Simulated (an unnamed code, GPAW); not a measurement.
# Optical response of a layer of Ga2SO (model structure), part 2 of 2

A sheet has no bulk dielectric constant, so the results for Ga2SO (model structure) are given per area. The cell was made here by substitution or stacking, whether or not such a phase is known. The cell is first relaxed with the unnamed code.

GPAW 26.7.0; DFT, RPBE, plane-wave PAW (GPAW data sets), scalar-relativistic, RPA, optical limit.

So far: The structure; Relaxation.

### 3. Ground state

The self-consistent density comes first; it also tells whether there is a gap, which decides the occupations and the need for a Drude term.

This step: DFT, RPBE, plane-wave PAW (GPAW data sets), scalar-relativistic, ground state (GPAW 26.7.0).

The cell differs from the one that the last finished run ended in (c 32.229 → 20.567 Å).

gs.py reads:

```python
from ase import Atoms
from ase.dft.bandgap import bandgap
from gpaw import GPAW, PW, FermiDirac

atoms = Atoms(['Ga', 'Ga', 'S', 'O'],
              cell=[[3.414563072122, -0.000000002972, 0.000000000000],
                    [1.707281538635, 2.957098361795, 0.000000000000],
                    [0.000000000000, 0.000000000000, 20.567396310000]],
              scaled_positions=[[0.666666666667, 0.666666666667, 0.576290525600],
                                [0.666666666667, 0.666666666667, 0.454360943700],
                                [0.333333333333, 0.333333333333, 0.396142378800],
                                [1.000000000000, 1.000000000000, 0.603857621200]],
              pbc=[True, True, False])
atoms.calc = GPAW(mode=PW(450), xc='RPBE', kpts={'size': (8, 8, 1), 'gamma': True},
                  occupations=FermiDirac(0.05), maxiter=150, txt='gs.txt')
print('energy (eV)', atoms.get_potential_energy())
print('Fermi level (eV)', atoms.calc.get_fermi_level())
print('valence electrons', atoms.calc.get_number_of_electrons())
print('gap (eV)', bandgap(atoms.calc, output=None)[0])
print('direct gap (eV)', bandgap(atoms.calc, direct=True, output=None)[0])
atoms.calc.write('gs.gpw')
```

Command:

```sh
> OMP_NUM_THREADS=1 python gs.py
```

Numbers of over 12 decimals in the logs are rounded to 6 here.

The program printed:

```text
__  _  _
 | _ |_)|_||  |
 |__||  | ||/\| - 26.7.0

Versions:
  Python: 3.12.14
  ASE:    3.29.0
  Numpy:  2.5.5
  Scipy:  1.18.1
  Libxc:  7.0.0

Input parameters:
  mode=PW(ecut=450.000000),
  kpts=MonkhorstPack(size=(8, 8, 1), gamma=True),
  maxiter=150,
  occupations=Occupations(name='fermi-dirac', width=0.05, fixmagmom=False),
  xc=XC(name='RPBE')

Diagonalizing LCAO Hamiltonian
Converting LCAO to pw mode

                 O
            Ga

            Ga

       S

Atoms  # Å, Bohr magnetons
|   | symbol |        x |        y |         z |    initial magnetic moments |
| 0 |     Ga | 3.414563 | 1.971399 | 11.852796 | ( 0.0000,  0.0000,  0.0000) |
| 1 |     Ga | 3.414563 | 1.971399 |  9.345022 | ( 0.0000,  0.0000,  0.0000) |
| 2 |      S | 1.707282 | 0.985699 |  8.147617 | ( 0.0000,  0.0000,  0.0000) |
| 3 |      O | 5.121845 | 2.957098 | 12.419779 | ( 0.0000,  0.0000,  0.0000) |

Unit cell  # Å
| periodic |        x |         y |         z |   lengths |    angles |
|      yes | 3.414563 | -0.000000 |  0.000000 |  3.414563 | 90.000000 |
|      yes | 1.707282 |  2.957098 |  0.000000 |  3.414563 | 90.000000 |
|       no | 0.000000 |  0.000000 | 20.567396 | 20.567396 | 60.000000 |

Number of symmetries: 6
Symmetry operations  # r_c * U_cc + t_c -> r_c
|   | kind |            matrix            |
| 0 |  E   |  1, 0, 0,  0, 1, 0,  0, 0, 1 |
| 1 |  σ   |  1,-1, 0,  0,-1, 0,  0, 0, 1 |
| 2 |  σ   |  0, 1, 0,  1, 0, 0,  0, 0, 1 |
| 3 |  C3  |  0,-1, 0,  1,-1, 0,  0, 0, 1 |
| 4 |  C3  | -1, 1, 0, -1, 0, 0,  0, 0, 1 |
| 5 |  σ   | -1, 0, 0, -1, 1, 0,  0, 0, 1 |

BZ-sampling:
  Number of BZ points: 64
  Number of IBZ points: 10

  Monkhorst-Pack size: [8, 8, 1]
  Monkhorst-Pack shift: [0.0625, 0.0625, 0.0]

K-points  # in reciprocal-cell coordinates
|   |                                coordinates |     weight |
| 0 | (  0.00000000,   0.00000000,   0.00000000) | 0.01562500 |
| 1 | (  0.12500000,   0.12500000,   0.00000000) | 0.09375000 |
| 2 | (  0.25000000,   0.12500000,   0.00000000) | 0.09375000 |
| 3 | (  0.25000000,   0.25000000,   0.00000000) | 0.09375000 |
| 4 | (  0.37500000,  -0.25000000,   0.00000000) | 0.09375000 |
| 5 | (  0.37500000,   0.25000000,   0.00000000) | 0.18750000 |
| 6 | (  0.37500000,   0.37500000,   0.00000000) | 0.09375000 |
| 7 | (  0.50000000,   0.25000000,   0.00000000) | 0.09375000 |
| 8 | (  0.50000000,   0.37500000,   0.00000000) | 0.18750000 |
| 9 | (  0.50000000,   0.50000000,   0.00000000) | 0.04687500 |

Plane wave coefficients: 4517
Cutoff: 450.000000 eV

Spin-components: 1 (collinear spins)
Bands:           15
Projectors:      20
Spin-degeneracy: 2
Datatype:        complex128

Parallelization:
  kpt:    1
  domain: 1
  band:   1

Density:
  Valence electrons: 18.0
  Components: 1
  Grid points: [ 18  18 105]
  Charge: 0.0  # |e|

Potential:
  Grid points: [ 18  18 105]

species:
  Ga:
    name:    Gallium
    id:
    Z:       31.0
    valence: 3
    core:    28
    charge:  0.0  # [|e|]
    compensation charges:
      type: gauss
      rc: 0.37  # [Å]
      lmax: 2
    cutoffs:
      filter: 2.06  # [Å]
      core: 4.17  # [Å]
    projectors
    | kind |    occ | energy [eV] | rcut [Å] |
    |   4s |  2.000 |      -8.878 |    1.164 |
    |   4p |  1.000 |      -2.543 |    1.164 |
    |    s |        |      18.334 |    1.164 |
    |    p |        |      24.668 |    1.164 |
    |    d |        |       0.000 |    1.164 |

    Using partial waves for Ga as LCAO basis

  S:
    name:    Sulfur
    id:
    Z:       16.0
    valence: 6
    core:    10
    charge:  0.0  # [|e|]
    compensation charges:
      type: gauss
      rc: 0.24  # [Å]
      lmax: 2
    cutoffs:
      filter: 1.77  # [Å]
      core: 1.66  # [Å]
    projectors
    | kind |    occ | energy [eV] | rcut [Å] |
    |   3s |  2.000 |     -17.247 |    0.974 |
    |   3p |  4.000 |      -6.991 |    0.979 |
    |    s |        |       9.964 |    0.974 |
    |    p |        |      20.220 |    0.979 |
    |    d |        |       0.000 |    0.900 |

    Using partial waves for S as LCAO basis

  O:
    name:    Oxygen
    id:
    Z:       8.0
    valence: 6
    core:    2
    charge:  0.0  # [|e|]
    compensation charges:
      type: gauss
      rc: 0.21  # [Å]
      lmax: 2
    cutoffs:
      filter: 1.17  # [Å]
      core: 0.83  # [Å]
    projectors
    | kind |    occ | energy [eV] | rcut [Å] |
    |   2s |  2.000 |     -24.041 |    0.688 |
    |   2p |  4.000 |      -8.984 |    0.598 |
    |    s |        |       3.170 |    0.688 |
    |    p |        |      18.228 |    0.598 |
    |    d |        |       0.000 |    0.619 |

    Using partial waves for O as LCAO basis

Reference energy: -118685.598251  # eV

eigensolver:
  PPCG
  Converge bands: occupied
  niter=2

density mixing:
  MSR1-Mixer
  Pratt-step length: 0.05
  Maximum mixing coefficient: 0.75
  Old densities: 10
  SVD Regularization: 0.005
  Good broyden scale: 1.0
  Trust region scale: 1.0
  Backstep threshold: 4.0
  History deletion threshold: 6.0
  Fourier metric: weight=20.0, sigma=0.015

occupation numbers:
  Fermi-Dirac:
    width: 0.0500  # eV

poisson solver:
  ecut: 3600.000000  # eV

xc functional:
  name: RPBE with 2 nearest neighbor stencil

convergence criteria:
- Maximum [total energy] change in last 3 cyles: 0.0005 eV / valence electron
- Maximum integral of absolute [dens]ity change: 0.0001 electrons / valence electron
- Maximum integral of absolute [eigenst]ate change: 4e-08 eV^2 / valence electron
maximum number of iterations: 150

SCF iterations
|iter     |      energy | eigst |  dens |
|iter:   1||  -18.173089 | -0.21 |       |
|iter:   2||  -17.710716 | -1.71 | -0.77 |
|iter:   3||  -16.633200 | -1.03 | -0.83 |
|iter:   4||  -16.621471 | -2.55 | -1.24 |
|iter:   5||  -16.657446 | -2.58 | -1.50 |
|iter:   6||  -16.620402 | -2.95 | -1.77 |
|iter:   7||  -16.620544 | -4.25 | -2.39 |
|iter:   8||  -16.620593c| -5.05 | -2.77 |
|iter:   9||  -16.620606c| -6.08 | -3.25 |
|iter:  10||  -16.620607c| -7.15 | -3.89 |
|iter:  11||  -16.620607c| -8.01c| -4.38c|

Converged in 11 steps
Energy contributions relative to reference atoms: (reference = -118685.598251)

Energy contributions:
  Kinetic:          28.528983
  Coulomb:         -24.828557
  Zero:              0.087379
  External:          0.000000
  Xc:              -20.408412
  Entropy:          -0.000000
  Spinorbit:         0.000000
  ----------------------------
  Free energy:     -16.620607
  Extrapolated:    -16.620607

dipole moment: (-12.337619, -7.123128, 0.021709)  # |e|*Ang

Fermi level: -1.910
Eigenvalues  # (at kpt = [0.000, 0.000, 0.000])
| band index |      eig [eV] | occ [0-2] |
|          0 |       -20.584 |     2.000 |
|          1 |       -16.126 |     2.000 |
|          2 |        -8.702 |     2.000 |
|          3 |        -5.838 |     2.000 |
|          4 |        -5.088 |     2.000 |
|          5 |        -5.088 |     2.000 |
|          6 |        -3.512 |     2.000 |
|          7 |        -2.713 |     2.000 |
|          8 |        -2.713 |     2.000 |
|          9 |        -1.195 |     0.000 |
|         10 |         2.078 |     0.000 |
|         11 |         2.942 |     0.000 |
|         12 |         3.153 |     0.000 |
|         13 |         3.762 |     0.000 |
|         14 |         4.173 |     0.000 |

Gap: 1.518 eV
Transition (v -> c):
  (s=0, k=0, n=8, [0.00, 0.00, 0.00]) -> (s=0, k=0, n=9, [0.00, 0.00, 0.00])
No difference between direct/indirect transitions
vacuum-level: 3.454  # V

--- standard output ---
energy (eV) -16.620607
Fermi level (eV) -1.910474
valence electrons 18.0
gap (eV) 1.518131
direct gap (eV) 1.518131
```

This step gave:

| Item | Value |
| --- | --- |
| energy | -16.62 eV |
| Fermi energy | -1.910 eV |
| gap on the k-mesh | 1.518 eV |
| direct gap on the mesh | 1.518 eV |
| electrons | 18 |

There is a gap, 1.52 eV on this mesh (points off the mesh can give less), so no carriers' term is needed.

### 4. Bands for the response

At the fixed density, many empty bands are solved on the mesh of the response, since the spectrum sums over them.

This step: DFT, RPBE, plane-wave PAW (GPAW data sets), scalar-relativistic, bands at fixed density (GPAW 26.7.0).

nscf.py reads:

```python
from ase.dft.bandgap import bandgap
from gpaw import GPAW, FermiDirac

calc = GPAW('gs.gpw').fixed_density(kpts={'size': (24, 24, 1), 'gamma': True}, nbands=55, convergence={'bands': 49},
                                    occupations=FermiDirac(0.001), txt='nscf.txt')
print('gap (eV)', bandgap(calc, output=None)[0])
print('direct gap (eV)', bandgap(calc, direct=True, output=None)[0])
print('top band over the Fermi level (eV)', min(calc.get_eigenvalues(kpt=k)[48] for k in range(len(calc.get_ibz_k_points()))) - calc.get_fermi_level())
calc.write('full.gpw', mode='all')
```

Command:

```sh
> OMP_NUM_THREADS=1 python nscf.py
```

The program printed:

```text
Diagonalizing LCAO Hamiltonian
Converting LCAO to pw mode
convergence criteria:
- Maximum integral of absolute [eigenst]ate change: 4e-08 eV^2 / valence electron
maximum number of iterations: 150

SCF iterations
|iter     |      energy | eigst |  dens |
|iter:   1||             | +3.64 |       |
|iter:   2||             | +2.25 |       |
|iter:   3||             | +1.25 |       |
|iter:   4||             | +0.03 |       |
|iter:   5||             | -1.07 |       |
|iter:   6||             | -1.96 |       |
|iter:   7||             | -2.73 |       |
|iter:   8||             | -3.44 |       |
|iter:   9||             | -4.07 |       |
|iter:  10||             | -4.63 |       |
|iter:  11||             | -5.16 |       |
|iter:  12||             | -5.60 |       |
|iter:  13||             | -5.99 |       |
|iter:  14||             | -6.38 |       |
|iter:  15||             | -6.81 |       |
|iter:  16||             | -7.17 |       |
|iter:  17||             | -7.51c|       |
SCF steps: 17
  __  _  _
 | _ |_)|_||  |
 |__||  | ||/\| - 26.7.0

Versions:
  Python: 3.12.14
  ASE:    3.29.0
  Numpy:  2.5.5
  Scipy:  1.18.1
  Libxc:  7.0.0

Input parameters:
  mode=PW(ecut=450.000000),
  convergence={'bands': 49},
  gpts=array([ 18,  18, 105]),
  kpts=MonkhorstPack(size=(24, 24, 1), gamma=True),
  maxiter=150,
  nbands=55,
  occupations=Occupations(name='fermi-dirac', width=0.001, fixmagmom=False),
  parallel={},
  xc=XC(name='RPBE')

--- standard output ---
gap (eV) 1.518131
direct gap (eV) 1.518131
top band over the Fermi level (eV) 19.319212
```

### 5. Dielectric function, RPA

Transitions between filled and empty bands, summed over the zone, give the optical response, so mesh, band count and broadening shape it.

The induced potential is part of this response.

This step: DFT, RPBE, plane-wave PAW (GPAW data sets), scalar-relativistic, RPA, optical limit (GPAW 26.7.0).

df.py reads:

```python
from gpaw.response.df import DielectricFunction

df = DielectricFunction('full.gpw', frequencies={'type': 'nonlinear', 'domega0': 0.03, 'omega2': 8},
                        ecut=50,
                        eta=0.05,
                        nbands=49,
                        truncation='2D',
                        txt='df.txt')
for direction in ['x', 'z']:
    df.get_polarizability(xc='RPA', direction=direction, filename=f'df_{direction}.csv')
```

Command:

```sh
> OMP_NUM_THREADS=1 python df.py
```

The program printed:

```text
Using integrator: PointIntegrator
NonLinearFrequencyDescriptor(from 0.000 to 40.815 eV, 438 points)
Nonperiodic BCs:  [False False  True]
Using integrator: PointIntegrator
NonLinearFrequencyDescriptor(from 0.000 to 40.815 eV, 438 points)
Nonperiodic BCs:  [False False  True]

Calculating chi0 body with:
    Ground state adapter containing:
    Number of spins: 1
    Number of kpoints: 576
    Number of irreducible kpoints: 61
    Number of completely occupied states: 9
    Number of partially occupied states: 9

    Linear response parametrization:
    q_c: [0.0, 0.0, 0.0]
    Number of frequency points: 438
    Planewave cutoff: 50.0
    Number of bands: 49
    Number of planewaves: 137
    Broadening (eta): 0.05

Integrating chi0 body.

Symmetries of q_c:
    Direct symmetries (Uq -> q): 6
    Indirect symmetries (TUq -> q): 6
In total 12 allowed symmetries.

61 groups of equivalent kpoints. 89.409722% reduction.

Integral kind: spectral function

Calculating chi0 optical extensions with:
    Ground state adapter containing:
    Number of spins: 1
    Number of kpoints: 576
    Number of irreducible kpoints: 61
    Number of completely occupied states: 9
    Number of partially occupied states: 9

    Linear response parametrization:
    Number of frequency points: 438
    Planewave cutoff: 50.0
    Number of bands: 49
    Number of planewaves: 137
    Broadening (eta): 0.05
Integrating chi0 head and wings.

Symmetries of q_c:
    Direct symmetries (Uq -> q): 6
    Indirect symmetries (TUq -> q): 6
In total 12 allowed symmetries.

61 groups of equivalent kpoints. 89.409722% reduction.

Integral kind: spectral function wings
```

Numbers from this step:

| Item | Value |
| --- | --- |
| static polarisability along x | 2.957 Å |

The absorbance of the free sheet, E ∥ x has structure finer than the step of the table below, so its rows give means over 0.5 eV, whole bins alone (the curve runs from 0 to 19.2 eV). Peaks (eV: height): 4.33: 11.4, 5.51: 17.4, 6.07: 22.7.

Sum at mesh points, not converged in k; values under the direct gap are tails of Lorentzian lines. The absorbance of the free sheet, E ∥ x by photon energy; means over each step:

photon energy (eV), absorbance of the free sheet, E ∥ x (%) and a bar:
```
      0.5        0.0 
      1.0        0.0 
      1.5        0.3 
      2.0        0.5 #
      2.5        1.8 ###
      3.0        2.6 ####
      3.5        4.1 ######
      4.0        6.3 ##########
      4.5        7.7 ############
      5.0        8.5 ##############
      5.5       14.4 #######################
      6.0       18.9 ##############################
      6.5       15.9 #########################
      7.0       14.2 ######################
      7.5       14.5 #######################
      8.0       10.6 #################
      8.5        9.2 ###############
      9.0        8.7 ##############
      9.5        7.9 #############
     10.0        7.2 ###########
     10.5        7.3 ############
     11.0        6.7 ###########
     11.5        6.5 ##########
     12.0        6.8 ###########
     12.5        5.8 #########
     13.0        6.5 ##########
     13.5        5.3 ########
     14.0        4.5 #######
     14.5        3.7 ######
     15.0        4.3 #######
     15.5        3.6 ######
     16.0        3.5 ######
     16.5        3.0 #####
     17.0        3.0 #####
     17.5        2.9 #####
     18.0        2.6 ####
     18.5        2.7 ####
```

The Im polarisability per area has structure finer than the step of the table below, so its rows give means over 0.5 eV, whole bins alone (the curve runs from 0 to 19.2 eV). Peaks (eV: height): E ∥ x 4.33: 4.70, 5.51: 6.10, 6.07: 7.78; E ∥ z 16.54: 1.14, 18.39: 1.24.

Sum at mesh points, not converged in k; values under the direct gap are tails of Lorentzian lines. The Im polarisability per area by photon energy; means over each step:

```tsv
photon energy (eV)	E ∥ x (Å)	E ∥ z (Å)
0.5	0.00851	2.2e-4
1.0	0.0238	5.0e-4
1.5	0.256	9.6e-4
2.0	0.393	0.00305
2.5	1.16	0.0325
3.0	1.40	0.0415
3.5	1.92	0.0680
4.0	2.66	0.0422
4.5	3.00	0.0356
5.0	2.95	0.0552
5.5	4.85	0.0774
6.0	6.22	0.0995
6.5	4.62	0.121
7.0	3.73	0.0852
7.5	3.58	0.0804
8.0	2.37	0.117
8.5	1.87	0.117
9.0	1.67	0.0868
9.5	1.42	0.0825
10.0	1.23	0.102
10.5	1.19	0.145
11.0	1.04	0.243
11.5	0.946	0.336
12.0	0.964	0.336
12.5	0.772	0.326
13.0	0.839	0.353
13.5	0.658	0.382
14.0	0.534	0.456
14.5	0.413	0.571
15.0	0.465	0.706
15.5	0.379	0.775
16.0	0.354	0.841
16.5	0.297	1.03
17.0	0.281	0.946
17.5	0.266	0.827
18.0	0.230	0.955
18.5	0.233	1.17
```

### 6. Results

```
static polarisability along x : 2.96 Å
```

At this level (RPBE, RPA) the Ga2SO sheet has a static in-plane polarisability of 2.96 Å and absorbs 0.9 % of green light at normal incidence. On the mesh the gap is 1.52 eV and the least direct gap 1.52 eV. Excitons and phonon-assisted transitions are missing; RPBE gaps are as a rule too small, which pulls the onset down and the polarisability up. The curves end at 19 eV, about where the summed bands run out. GPAW gives the polarisability directly, with the Coulomb interaction cut off across the sheet. In this version of GPAW the matrix elements of the optical limit are incomplete, which can lower ε − 1 by up to a tenth where first-row anions or d states rule, and shift it by more in d metals. The sum runs over mesh points 0.09 Å⁻¹ apart with no interpolation, so peaks are partly noise of the mesh and static values carry its error.

[Machine, clock and banner lines and Python warnings are left out of the logs.]

[Logs are printed without paths, hosts, clocks, repeated set-up lines and the standing remarks that a program may print on its own settings, such as how far it seeks lower states.]

[Hosts, paths, dates, database ids (printed as entryN), source tags and the programs' standing remarks are cut or masked in the printed files.]
